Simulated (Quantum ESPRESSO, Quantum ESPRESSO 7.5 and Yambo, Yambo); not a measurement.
**Quasiparticle gap of Bi2SO2 (Pnnm) in Yambo**

How does a plane-wave GW calculation on Bi2SO2 (Pnnm) run from the first input to the gap?

Calculated with Quantum ESPRESSO 7.5 and Yambo 5.3.0; PBEsol and many-body steps on it, plane waves.

## Step 1: The structure

Symmetry: Pnnm, No. 58, orthorhombic system. Conventional cell: a = 3.877 Å, b = 11.964 Å, c = 3.843 Å, α = 90.00°, β = 90.00°, γ = 90.00°. Nearest to Bi lie 4 O at 2.24 to 2.38 Å and 2 S at 3.05 Å. Nearest to S lie 4 Bi at 3.05 Å. Nearest to O lie 4 Bi at 2.24 to 2.38 Å. Farther neighbours and most contacts between anions are not listed.

The cell and positions are those that the Materials Project relaxed with its own functionals (PBE, PBE+U or r2SCAN), kept fixed. Spin-orbit coupling is left out unless a step names it.

## Step 2: Ground state

This step: Quantum ESPRESSO 7.5; DFT, PBEsol, plane waves, norm-conserving pseudopotentials.

The ground-state density comes first.

Input file pw.in:

```
&control
  calculation = 'scf'
  prefix = 'x'
  outdir = 'o'
  pseudo_dir = 'pseudo'
/
&system
  ibrav = 0
  nat = 10
  ntyp = 3
  ecutwfc = 76.0
  nbnd = 73
  force_symmorphic = .true.
/
&electrons
  conv_thr = 1e-10
  electron_maxstep = 80
  mixing_beta = 0.5
/
ATOMIC_SPECIES
  Bi 208.98 Bi.upf
  S 32.06 S.upf
  O 15.999 O.upf
CELL_PARAMETERS angstrom
  3.8772959500 0.0000000000 0.0000000000
  0.0000000000 11.9636884400 0.0000000000
  0.0000000000 0.0000000000 3.8426028900
ATOMIC_POSITIONS crystal
  Bi 0.4193374000 0.8561208300 0.5000000000
  Bi 0.5806626000 0.1438791700 0.5000000000
  Bi 0.9193374000 0.6438791700 0.0000000000
  Bi 0.0806626000 0.3561208300 0.0000000000
  S 0.0000000000 0.0000000000 0.0000000000
  S 0.5000000000 0.5000000000 0.5000000000
  O 0.4409972500 0.7491085300 0.0000000000
  O 0.5590027500 0.2508914700 0.0000000000
  O 0.9409972500 0.7508914700 0.5000000000
  O 0.0590027500 0.2491085300 0.5000000000
K_POINTS automatic
  6 2 6 0 0 0
```

The run is started by

```console
$ OMP_NUM_THREADS=1 mpirun -n 4 pw.x -nk 4 -in pw.in > pw.out
```

Log:

```text
Program PWSCF v.7.5 starts

     This program is part of the open-source Quantum ESPRESSO suite
     for quantum simulation of materials; please cite
         "P. Giannozzi et al., J. Phys.:Condens. Matter 21 395502 (2009);
         "P. Giannozzi et al., J. Phys.:Condens. Matter 29 465901 (2017);
         "P. Giannozzi et al., J. Chem. Phys. 152 154105 (2020);
     in publications or presentations arising from this work. More details at
     Message from routine setup:
     using ibrav=0 with symmetry is DISCOURAGED, use correct ibrav instead

     G-vector sticks info

     bravais-lattice index     =            0
     lattice parameter (alat)  =       7.3270  a.u.
     unit-cell volume          =    1202.8630 (a.u.)^3
     number of atoms/cell      =           10
     number of atomic types    =            3
     number of electrons       =       128.00
     number of Kohn-Sham states=           73
     kinetic-energy cutoff     =      76.0000  Ry
     charge density cutoff     =     304.0000  Ry
     scf convergence threshold =      1.0E-10
     mixing beta               =       0.5000
     number of iterations used =            8  plain     mixing
     Exchange-correlation= PBESOL
                           (   1   4  10   8   0   0   0)

     celldm(1)=   7.327027  celldm(2)=   0.000000  celldm(3)=   0.000000
     celldm(4)=   0.000000  celldm(5)=   0.000000  celldm(6)=   0.000000

     crystal axes: (cart. coord. in units of alat)
               a(1) = (   1.000000   0.000000   0.000000 )
               a(2) = (   0.000000   3.085575   0.000000 )
               a(3) = (   0.000000   0.000000   0.991052 )

     reciprocal axes: (cart. coord. in units 2 pi/alat)
               b(1) = (  1.000000  0.000000  0.000000 )
               b(2) = (  0.000000  0.324089  0.000000 )
               b(3) = (  0.000000  0.000000  1.009029 )
     Pseudo is Norm-conserving + core correction, Zval = 23.0
     Generated using ONCVPSP code by D. R. Hamann
     Using radial grid of 1472 points,  6 beta functions with:
     Pseudo is Norm-conserving + core correction, Zval =  6.0
     Generated using ONCVPSP code by D. R. Hamann
     Using radial grid of 1146 points,  6 beta functions with:
     Pseudo is Norm-conserving + core correction, Zval =  6.0
     Generated using ONCVPSP code by D. R. Hamann
     Using radial grid of  936 points,  5 beta functions with:
     Bi               23.00   208.98000     Bi( 1.00)
     S                 6.00    32.06000     S ( 1.00)
     O                 6.00    15.99900     O ( 1.00)

      4 Sym. Ops., with inversion, found

   Cartesian axes

     site n.     atom                  positions (alat units)
         1        Bi     tau(   1) = (   0.4193374   2.6416252   0.4955261  )
         2        Bi     tau(   2) = (   0.5806626   0.4439500   0.4955261  )
         3        Bi     tau(   3) = (   0.9193374   1.9867376   0.0000000  )
         4        Bi     tau(   4) = (   0.0806626   1.0988376   0.0000000  )
         5        S      tau(   5) = (   0.0000000   0.0000000   0.0000000  )
         6        S      tau(   6) = (   0.5000000   1.5427876   0.4955261  )
         7        O      tau(   7) = (   0.4409973   2.3114307   0.0000000  )
         8        O      tau(   8) = (   0.5590027   0.7741445   0.0000000  )
         9        O      tau(   9) = (   0.9409973   2.3169321   0.4955261  )
        10        O      tau(  10) = (   0.0590027   0.7686431   0.4955261  )

     number of k points=    32
                       cart. coord. in units 2pi/alat
        k(    1) = (   0.0000000   0.0000000   0.0000000), wk =   0.0277778
        k(    2) = (   0.0000000   0.0000000   0.1681714), wk =   0.0555556
        k(    3) = (   0.0000000   0.0000000   0.3363428), wk =   0.0555556
        k(    4) = (   0.0000000   0.0000000  -0.5045143), wk =   0.0277778
        k(    5) = (   0.0000000  -0.1620443   0.0000000), wk =   0.0277778
        k(    6) = (   0.0000000  -0.1620443   0.1681714), wk =   0.0555556
        k(    7) = (   0.0000000  -0.1620443   0.3363428), wk =   0.0555556
        k(    8) = (   0.0000000  -0.1620443  -0.5045143), wk =   0.0277778
        k(    9) = (   0.1666667   0.0000000   0.0000000), wk =   0.0555556
        k(   10) = (   0.1666667   0.0000000   0.1681714), wk =   0.1111111
     [... 20 further rows ...]
        k(   31) = (  -0.5000000  -0.1620443   0.3363428), wk =   0.0555556
        k(   32) = (  -0.5000000  -0.1620443  -0.5045143), wk =   0.0277778

     Dense  grid:   107705 G-vectors     FFT dimensions: (  45, 125,  45)

     Initial potential from superposition of free atoms

     starting charge     127.9968, renormalised to     128.0000
     Starting wfcs are   76 randomized atomic wfcs

     per-process dynamical memory:   220.4 Mb

     Self-consistent Calculation

     iteration #  1     ecut=    76.00 Ry     beta= 0.50

     total energy              =   -2031.47167318 Ry
     estimated scf accuracy    <       2.36781898 Ry

     iteration #  2     ecut=    76.00 Ry     beta= 0.50

     total energy              =   -2031.85916666 Ry
     estimated scf accuracy    <       2.60062275 Ry

     iteration #  3     ecut=    76.00 Ry     beta= 0.50

     total energy              =   -2032.37443208 Ry
     estimated scf accuracy    <       0.25778894 Ry

     iteration #  4     ecut=    76.00 Ry     beta= 0.50

     total energy              =   -2032.40201393 Ry
     estimated scf accuracy    <       0.01713698 Ry

     iteration #  5     ecut=    76.00 Ry     beta= 0.50

     total energy              =   -2032.40544422 Ry
     estimated scf accuracy    <       0.00674216 Ry

     iteration #  6     ecut=    76.00 Ry     beta= 0.50

     total energy              =   -2032.40588498 Ry
     estimated scf accuracy    <       0.00084297 Ry

     iteration #  7     ecut=    76.00 Ry     beta= 0.50

     total energy              =   -2032.40588626 Ry
     estimated scf accuracy    <       0.00018228 Ry

     iteration #  8     ecut=    76.00 Ry     beta= 0.50

     total energy              =   -2032.40593324 Ry
     estimated scf accuracy    <       0.00005244 Ry

     iteration #  9     ecut=    76.00 Ry     beta= 0.50

     total energy              =   -2032.40593945 Ry
     estimated scf accuracy    <       0.00000133 Ry

     iteration # 10     ecut=    76.00 Ry     beta= 0.50

     total energy              =   -2032.40593988 Ry
     estimated scf accuracy    <       0.00000040 Ry

     iteration # 11     ecut=    76.00 Ry     beta= 0.50

     total energy              =   -2032.40593991 Ry
     estimated scf accuracy    <       0.00000006 Ry

     iteration # 12     ecut=    76.00 Ry     beta= 0.50

     total energy              =   -2032.40593992 Ry
     estimated scf accuracy    <          1.4E-09 Ry

     iteration # 13     ecut=    76.00 Ry     beta= 0.50

     total energy              =   -2032.40593992 Ry
     estimated scf accuracy    <          1.4E-10 Ry

     iteration # 14     ecut=    76.00 Ry     beta= 0.50

     End of self-consistent calculation

          k = 0.0000 0.0000 0.0000 ( 13467 PWs)   bands (ev):

  -141.6448-141.6448-141.6447-141.6447 -79.6820 -79.6819 -79.6818 -79.6817
   -79.6742 -79.6741 -79.6740 -79.6740 -79.6710 -79.6710 -79.6709 -79.6708
   -11.2398 -11.2397 -11.0435 -11.0236 -11.0230 -11.0217 -11.0198 -11.0073
   -11.0054 -11.0029 -10.9760 -10.9619 -10.9498 -10.9486 -10.9463 -10.9406
   -10.9340 -10.9279 -10.9204 -10.9193  -7.8398  -7.8179  -5.1492  -5.1490
    -1.0761  -0.3280   0.8023   2.3840   3.4218   4.2311   6.1325   6.1442
     6.1651   6.2434   8.7525   8.7638   9.1360   9.2235   9.2276   9.2805
     9.3217   9.7814  10.4929  10.5278  10.5307  10.8555  11.0335  11.1060
    12.2481  12.9251  14.7553  14.8453  15.1658  16.0659  16.3255  16.3365
    16.4171

          k = 0.0000 0.0000 0.1682 ( 13464 PWs)   bands (ev):

  -141.6448-141.6448-141.6447-141.6447 -79.6820 -79.6819 -79.6818 -79.6817
   -79.6742 -79.6742 -79.6741 -79.6741 -79.6710 -79.6710 -79.6709 -79.6708
   -11.2307 -11.2295 -11.0405 -11.0215 -11.0195 -11.0192 -11.0190 -11.0053
[...]
16.5837

          k = 0.0000 0.0000 0.3363 ( 13442 PWs)   bands (ev):

  -141.6448-141.6447-141.6447-141.6447 -79.6820 -79.6819 -79.6818 -79.6817
[...]
-10.9296 -10.9274 -10.9261 -10.9241  -7.0873  -7.0673  -5.6962  -5.6906
    -0.2196   0.2869   1.2253   1.5642   2.3344   2.7053   6.1064   6.6153
     6.8564   6.8594   7.4761   7.5738   7.8501   7.9799   8.3453   8.4573
     8.8333   9.7939  10.5330  10.6911  11.0140  11.1620  11.2041  11.2766
    14.5374  14.6102  14.6999  15.2014  15.2546  15.7137  16.1606  16.1650
    16.6273

          k = 0.0000 0.0000-0.5045 ( 13468 PWs)   bands (ev):

     [... further k-points ...]

     highest occupied, lowest unoccupied level (ev):    11.4524   12.2481

!    total energy              =   -2032.40593992 Ry
     estimated scf accuracy    <          1.5E-11 Ry

     The total energy is the sum of the following terms:
     one-electron contribution =   -1194.65546668 Ry
     hartree contribution      =     604.13167466 Ry
     xc contribution           =    -329.08121793 Ry
     ewald contribution        =   -1112.80092998 Ry

     convergence has been achieved in  14 iterations

     XML data file, charge density, pseudopotentials, collected wavefunctions

=------------------------------------------------------------------------------=
   JOB DONE.
=------------------------------------------------------------------------------=
```

Wall time 3.7 min (4 MPI ranks of Arm Neoverse V1, shared host); peak memory 1.3 GiB; 15 min of CPU time.

Numbers from this step:

```
total energy               : -27652.2915 eV
gap                        : 0.7956 eV
k of the valence top       : -0.5, -0.5, 0
k of the conduction bottom : 0, 0, 0
least direct gap           : 1.142 eV
```

The gap is indirect, with the least direct gap 0.35 eV higher.

(Part 1 of 3 ends here.)

[Paths, hosts, dates, memory and timing lines, banners, echoed tables and standing remarks are left out of the program output.]

[Logs are printed without paths, hosts, clocks, repeated set-up lines and the standing remarks that a program may print on its own settings, such as how far it seeks lower states.]

[Runs of the session that timed out or met a known fault of the program may be left out.]

[Hosts, paths, dates, database ids (printed as entryN), source tags and the programs' standing remarks are cut or masked in the printed files.]
